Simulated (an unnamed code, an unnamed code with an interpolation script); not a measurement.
**WSe2 (P6_3/mmc): what limits a Wannier interpolation of GW**

Wanted: errors and cost of interpolated bands of WSe2 (P6_3/mmc) under coarser or faulty settings.

Main program and level: unnamed code; maximally localised Wannier functions, LDA, plane waves, PAW; PAW set soft_1.

Most raw output is cut from this account.

The database entry behind the starting cell differs from later determinations by our own check (a about 0.2 % long), so it need not match the best structure at ambient conditions.

## 1. The starting structure

It takes space group P6_3/mmc (No. 194, hexagonal). The conventional cell has a = 3.290 Å, b = 3.290 Å, c = 12.970 Å, α = 90.00°, β = 90.00°, γ = 120.00°. W has 6 Se at 2.53 Å nearest. Se has 3 W at 2.53 Å nearest. Farther neighbours and most contacts between anions are not listed.

The cell and positions come from the Crystallography Open Database and are kept as given unless a step says otherwise. Spin-orbit coupling is left out unless a step names it.

## 2. Wannier model on 12×12×4

Localised functions give a small Hamiltonian that interpolates between mesh points at no cost.

input.yaml

```yaml
crystal:
  lattice:
    - [3.29, 0.0, 0.0]
    - [-1.645, 2.84922358, 0.0]
    - [0.0, 0.0, 12.97]
  atoms:
    - { symbol: W, position: [0.33333333, 0.66666667, 0.25] }
    - { symbol: W, position: [0.66666667, 0.33333333, 0.75] }
    - { symbol: Se, position: [0.33333333, 0.66666667, 0.621] }
    - { symbol: Se, position: [0.66666667, 0.33333333, 0.121] }
    - { symbol: Se, position: [0.33333333, 0.66666667, 0.879] }
    - { symbol: Se, position: [0.66666667, 0.33333333, 0.379] }
kpoints:
  mp_grid: { grid: [6, 6, 2] }
hamiltonian:
  xc: lda
  pseudopotentials: { kind: paw, paw: { folder: soft_1 }, xc_functional: pbe }
scf:
  occupations: { method: fixed }
  n_extra_bands: 64
output:
  wannier:
    kmesh: [12, 12, 4]
    projections: [{ species: Se, l: p, shell: 4 }, { species: W, l: d, shell: 5 }]
    minimise: true
    write_hr: true
    seedname: w
    conv_tol: 1.0e-06
    max_iter: 20000
    stability_check: false
    disentanglement:
      window: [4.96, 18.08]
      frozen_window: [4.96, 14.96]
      conv_tol: 1.0e-08
```

The run is started by

```bash
$ dft run input.yaml --threads 3 --pin off --max-ram 92160MiB --backend cuda --events-out ev --progress --plain --runs-dir out --devices 1 --max-vram 13GiB
```

It took 75 s on 1 × NVIDIA H100 80GB HBM3 (shared by 6 runs) with 3 threads of AMD EPYC 7R13 (Zen 3), shared host; peak memory 2 GiB; 77 s of CPU time.

This step gave:

| Item | Value |
| --- | --- |
| gauge-invariant spread | 46.07 Å² |
| diagonal spread | 0.1100 Å² |
| off-diagonal spread | 3.475 Å² |
| total spread | 49.65 Å² |
| least projectability | 0.5153 |
| localisation steps | 2762 |
| disentanglement steps | 33 |
| r.m.s. interpolation error | 7.45e-4 eV |
| r.m.s. error near the gap | 0.001037 eV |

Near the gap the model misses directly solved bands by 1.0 meV r.m.s. and by 9 meV at most in the window tested. This tests the starting bands, not the corrections carried with them.

## 3. Wannier model on 6×6×2

Changes to input.yaml since step 2:

```diff
@@ -22,3 +22,3 @@
   wannier:
-    kmesh: [12, 12, 4]
+    kmesh: [6, 6, 2]
     projections: [{ species: Se, l: p, shell: 4 }, { species: W, l: d, shell: 5 }]
```

Elapsed: 16 s, on 1 × NVIDIA H100 80GB HBM3 (shared by 6 runs) with 3 threads; peak memory 1.1 GiB; 21 s of CPU time.

Numbers from this step:

```
gauge-invariant spread     : 42.24 Å²
diagonal spread            : 0.09148 Å²
off-diagonal spread        : 3.572 Å²
total spread               : 45.90 Å²
least projectability       : 0.5153
localisation steps         : 1776
disentanglement steps      : 12
r.m.s. interpolation error : 0.01027 eV
r.m.s. error near the gap  : 0.01325 eV
```

Near the gap the model misses directly solved bands by 13.3 meV r.m.s. and by 84 meV at most in the window tested. This tests the starting bands, not the corrections carried with them.

Frozen up to 2.72 eV; above it the model need not follow the bands. The electronic bands at the labelled points (eV, zero at the valence-band top; v1 is the highest filled band, c1 the lowest empty one):

```csv
point,v4,v3,v2,v1,c1,c2,c3,c4
Γ,-1.50,-1.13,-1.02,0.00,2.63,2.63,2.68,2.68
halfway,-1.84,-1.49,-1.36,-1.22,1.21,1.99,2.21,2.22
M,-1.40,-1.33,-1.25,-1.08,2.09,2.13,2.26,2.62
halfway,-2.63,-2.22,-0.83,-0.56,1.81,1.91,2.51,2.55
K,-2.52,-2.52,-0.46,-0.21,1.30,1.30,1.83,3.08
halfway,-1.66,-1.45,-1.14,-1.10,0.92,1.84,1.98,2.00
Γ,-1.50,-1.13,-1.02,0.00,2.63,2.63,2.68,2.68
halfway,-1.51,-1.51,-0.54,-0.05,2.63,2.63,2.65,2.65
A,-1.53,-1.53,-0.21,-0.21,2.63,2.63,2.63,2.63
halfway,-1.88,-1.88,-1.23,-1.23,1.64,1.64,2.09,2.09
L,-1.31,-1.31,-1.21,-1.21,2.11,2.11,2.47,2.47
halfway,-2.51,-2.51,-0.69,-0.69,1.87,1.87,2.55,2.55
H,-2.71,-2.71,-0.35,-0.35,1.30,1.30,2.38,2.38
halfway,-1.63,-1.63,-1.12,-1.12,1.32,1.32,2.11,2.11
A,-1.53,-1.53,-0.21,-0.21,2.63,2.63,2.63,2.63
jump to L,-1.31,-1.31,-1.21,-1.21,2.11,2.11,2.47,2.47
halfway,-1.37,-1.29,-1.27,-1.12,2.10,2.13,2.33,2.58
M,-1.40,-1.33,-1.25,-1.08,2.09,2.13,2.26,2.62
jump to H,-2.71,-2.71,-0.35,-0.35,1.30,1.30,2.38,2.38
halfway,-2.60,-2.60,-0.43,-0.26,1.30,1.30,1.97,2.86
K,-2.52,-2.52,-0.46,-0.21,1.30,1.30,1.83,3.08
```

The same for Kohn-Sham, solved directly:

```csv
point,v4,v3,v2,v1,c1,c2,c3,c4
Γ,-1.50,-1.13,-1.02,0.00,2.63,2.63,2.68,2.68
M,-1.40,-1.33,-1.25,-1.08,2.09,2.13,2.26,2.62
K,-2.52,-2.52,-0.46,-0.21,1.30,1.30,1.83,3.04
Γ,-1.50,-1.13,-1.02,0.00,2.63,2.63,2.68,2.68
A,-1.53,-1.53,-0.21,-0.21,2.63,2.63,2.63,2.63
L,-1.31,-1.31,-1.21,-1.21,2.11,2.11,2.47,2.47
H,-2.71,-2.71,-0.35,-0.35,1.30,1.30,2.38,2.38
A,-1.53,-1.53,-0.21,-0.21,2.63,2.63,2.63,2.63
L,-1.31,-1.31,-1.21,-1.21,2.11,2.11,2.47,2.47
M,-1.40,-1.33,-1.25,-1.08,2.09,2.13,2.26,2.62
H,-2.71,-2.71,-0.35,-0.35,1.30,1.30,2.38,2.38
K,-2.52,-2.52,-0.46,-0.21,1.30,1.30,1.83,3.04
```

## 4. A faulty Wannier input

Changes to input.yaml since step 3:

```diff
@@ -30,5 +30,2 @@
     stability_check: false
-    disentanglement:
-      window: [4.96, 18.08]
-      frozen_window: [4.96, 14.96]
-      conv_tol: 1.0e-08
+    disentanglement: { window: [4.96, 18.08] }
```

Run time: 23 s. Hardware: 1 × NVIDIA H100 80GB HBM3 (shared by 6 runs) with 3 threads; peak memory 1.1 GiB.

This step gave:

```yaml
gauge_invariant_spread: 41.18 Å²
diagonal_spread: 0.06090 Å²
off_diagonal_spread: 3.135 Å²
total_spread: 44.37 Å²
least_projectability: 0.5153
localisation_steps: 3127
disentanglement_steps: 71
r_m_s_interpolation_error: 0.03324 eV
r_m_s_error_near_the_gap: 0.02693 eV
```

No frozen window. Electronic bands along the path, in eV, zero at the valence-band top; v1 is the highest filled band, c1 the lowest empty one:

| point | v4 | v3 | v2 | v1 | c1 | c2 | c3 | c4 |
| --- | --- | --- | --- | --- | --- | --- | --- | --- |
| Γ | -1.50 | -1.13 | -1.02 | 0.04 | 2.63 | 2.63 | 2.68 | 2.68 |
| halfway | -1.84 | -1.49 | -1.36 | -1.22 | 1.20 | 1.96 | 2.22 | 2.23 |
| M | -1.37 | -1.33 | -1.25 | -1.08 | 2.09 | 2.13 | 2.38 | 2.62 |
| halfway | -2.63 | -2.22 | -0.76 | -0.54 | 1.81 | 1.95 | 2.51 | 2.68 |
| K | -2.52 | -2.52 | -0.44 | -0.21 | 1.33 | 1.33 | 1.83 | 3.08 |
| halfway | -1.66 | -1.45 | -1.14 | -1.10 | 0.92 | 1.84 | 1.98 | 2.00 |
| Γ | -1.50 | -1.13 | -1.02 | 0.04 | 2.63 | 2.63 | 2.68 | 2.68 |
| halfway | -1.51 | -1.51 | -0.53 | -0.01 | 2.63 | 2.63 | 2.65 | 2.65 |
| A | -1.53 | -1.53 | -0.19 | -0.19 | 2.63 | 2.63 | 2.63 | 2.63 |
| halfway | -1.88 | -1.88 | -1.23 | -1.23 | 1.65 | 1.65 | 2.07 | 2.07 |
| L | -1.31 | -1.31 | -1.21 | -1.21 | 2.11 | 2.11 | 2.51 | 2.51 |
| halfway | -2.50 | -2.50 | -0.65 | -0.65 | 1.88 | 1.88 | 2.60 | 2.60 |
| H | -2.71 | -2.71 | -0.35 | -0.35 | 1.30 | 1.30 | 2.38 | 2.38 |
| halfway | -1.63 | -1.63 | -1.12 | -1.12 | 1.32 | 1.32 | 2.11 | 2.11 |
| A | -1.53 | -1.53 | -0.19 | -0.19 | 2.63 | 2.63 | 2.63 | 2.63 |
| jump to L | -1.31 | -1.31 | -1.21 | -1.21 | 2.11 | 2.11 | 2.51 | 2.51 |
| halfway | -1.35 | -1.29 | -1.27 | -1.12 | 2.10 | 2.13 | 2.42 | 2.59 |
| M | -1.37 | -1.33 | -1.25 | -1.08 | 2.09 | 2.13 | 2.38 | 2.62 |
| jump to H | -2.71 | -2.71 | -0.35 | -0.35 | 1.30 | 1.30 | 2.38 | 2.38 |
| halfway | -2.60 | -2.60 | -0.42 | -0.26 | 1.32 | 1.32 | 1.97 | 2.86 |
| K | -2.52 | -2.52 | -0.44 | -0.21 | 1.33 | 1.33 | 1.83 | 3.08 |

The same for Kohn-Sham, solved directly:

(Unchanged from step 3.)

The fault put into this input: nothing frozen.

## 5. G0W0: 6×6×2 mesh, 409 empty bands, screening to 130 eV, PAW set soft_1 files

Now the one-shot GW correction: screening in the RPA, then the self-energy of the levels asked for.

This step: G0W0 on LDA, plane waves, PAW; PAW set soft_1.

input.yaml, the sections that differ from step 4:

```yaml
scf:
  occupations: { method: fixed }
gw:
  n_empty_bands: 409
  ecut_chi: 130.0
  qp_bands: [v14, c6]
  screening: { model: contour_deformation }
# crystal, kpoints, hamiltonian: as in step 4
# output: removed
```

Run time: 53 s. Hardware: 1 × NVIDIA H100 80GB HBM3 (shared by 6 runs) with 3 threads; peak memory 1.6 GiB; 74 s of CPU time.

The G0W0 gap on the mesh is 1.236 eV.

## 6. G0W0: 3×3×1 mesh, 409 empty bands, screening to 130 eV, PAW set soft_1 files

Changes to input.yaml since step 5:

```diff
@@ -13,3 +13,3 @@
 kpoints:
-  mp_grid: { grid: [6, 6, 2] }
+  mp_grid: { grid: [3, 3, 1] }
 hamiltonian:
```

Run time: 12 s. Hardware: 1 × NVIDIA H100 80GB HBM3 (shared by 6 runs) with 3 threads; peak memory 1.2 GiB; 7.8 s of CPU time.

The G0W0 gap on the mesh is 1.772 eV.

## 7. G0W0: 6×6×2 mesh, 190 empty bands, screening to 78 eV, PAW set soft_1 files

Changes to input.yaml since step 6:

```diff
@@ -13,3 +13,3 @@
 kpoints:
-  mp_grid: { grid: [3, 3, 1] }
+  mp_grid: { grid: [6, 6, 2] }
 hamiltonian:
@@ -20,4 +20,4 @@
 gw:
-  n_empty_bands: 409
-  ecut_chi: 130.0
+  n_empty_bands: 190
+  ecut_chi: 78
   qp_bands: [v14, c6]
```

It took 34 s on 1 × NVIDIA H100 80GB HBM3 (shared by 6 runs) with 3 threads; peak memory 1.3 GiB.

The G0W0 gap on the mesh is 1.182 eV.

## 8. G0W0: 6×6×2 mesh, 409 empty bands, screening to 130 eV, plasmon pole, PAW set soft_1 files

Changes to input.yaml since step 7:

```diff
@@ -20,5 +20,5 @@
 gw:
-  n_empty_bands: 190
-  ecut_chi: 78
+  n_empty_bands: 409
+  ecut_chi: 130.0
   qp_bands: [v14, c6]
-  screening: { model: contour_deformation }
+  screening: { model: godby_needs }
```

The job ended after 2.1 min (1 × NVIDIA H100 80GB HBM3 (shared by 6 runs) with 3 threads; peak memory 3.4 GiB).

The G0W0 gap on the mesh is 1.253 eV.

## 9. Interpolated results

Times are wall times on 1 × NVIDIA H100 80GB HBM3 (shared by 6 runs) with 3 threads of AMD EPYC 7R13 (Zen 3), shared host, good to a factor of about two.

```csv
GW mesh,empty bands,cutoff (eV),frequency,gap on mesh (eV),gap over zone (eV),direct gap (eV),valence width (eV),GW time
6×6×2,409,130,contour deformation,1.236,1.215,1.931,7.350,53 s
3×3×1,409,130,contour deformation,1.772,1.195,1.969,7.353,12 s
6×6×2,190,78,contour deformation,1.182,1.159,1.925,7.444,34 s
6×6×2,409,130,plasmon pole,1.253,1.231,2.009,7.657,2.1 min
```

## 10. Results

```yaml
6x6x2_mesh_409_empty_bands_screening_to_130_ev_paw_set_soft_1_files: 1.22 eV
3x3x1_mesh_409_empty_bands_screening_to_130_ev_paw_set_soft_1_files: 1.20 eV
6x6x2_mesh_190_empty_bands_screening_to_78_ev_paw_set_soft_1_files: 1.16 eV
6x6x2_mesh_409_empty_bands_screening_to_130_ev_plasmon_pole_paw_set_soft_1_files: 1.23 eV
```

In words: The largest change, −0.06 eV in the gap over the zone, comes with 6×6×2 mesh, 190 empty bands, screening to 78 eV, PAW set soft_1 files. The first run is a reference, not a converged one, and where a row moves several settings no single cause can be named. Rows on another GW mesh add that mesh's corrections to the bands of the one model. Coarser Wannier mesh (6×6×2): the miss near the gap goes from 1 (the model on 12×12×4) to 13 meV and the total spread from 49.7 to 45.9 Å². Nothing frozen (6×6×2): the miss near the gap goes from 13 (the model on 6×6×2) to 27 meV and the total spread from 45.9 to 44.4 Å². With 3×3×1 mesh, 409 empty bands, screening to 130 eV, PAW set soft_1 files the gap over the zone moves by −0.02 eV and that on the mesh by +0.54 eV. With 6×6×2 mesh, 190 empty bands, screening to 78 eV, PAW set soft_1 files the gap over the zone moves by −0.06 eV and that on the mesh by −0.05 eV. With 6×6×2 mesh, 409 empty bands, screening to 130 eV, plasmon pole, PAW set soft_1 files the gap over the zone moves by +0.02 eV and that on the mesh by +0.02 eV. Gaps over the zone and on the mesh differ where an edge lies off the mesh, or where a GW run starts from another density: the starting gap over the zone is 0.899 eV, on the GW meshes it is 0.922 eV and 1.360 eV. The 6×6×2 mesh is coarse for this cell (its supercell is 20 Å along the shortest edge). The RPA ε∞ on it, from the LDA start, is 7.49 and 15.67; such meshes misread the long-range screening, most where the gap is narrow. The many-body steps are scalar-relativistic: spin-orbit coupling is not in them.

[Paths, hosts, dates, memory and timing lines, banners, echoed tables and standing remarks are left out of the program output.]

[Logs are printed without paths, hosts, clocks, repeated set-up lines and the standing remarks that a program may print on its own settings, such as how far it seeks lower states.]

[Runs of the session that timed out or met a known fault of the program may be left out.]

[Hosts, paths, dates, database ids (printed as entryN), source tags and the programs' standing remarks are cut or masked in the printed files.]
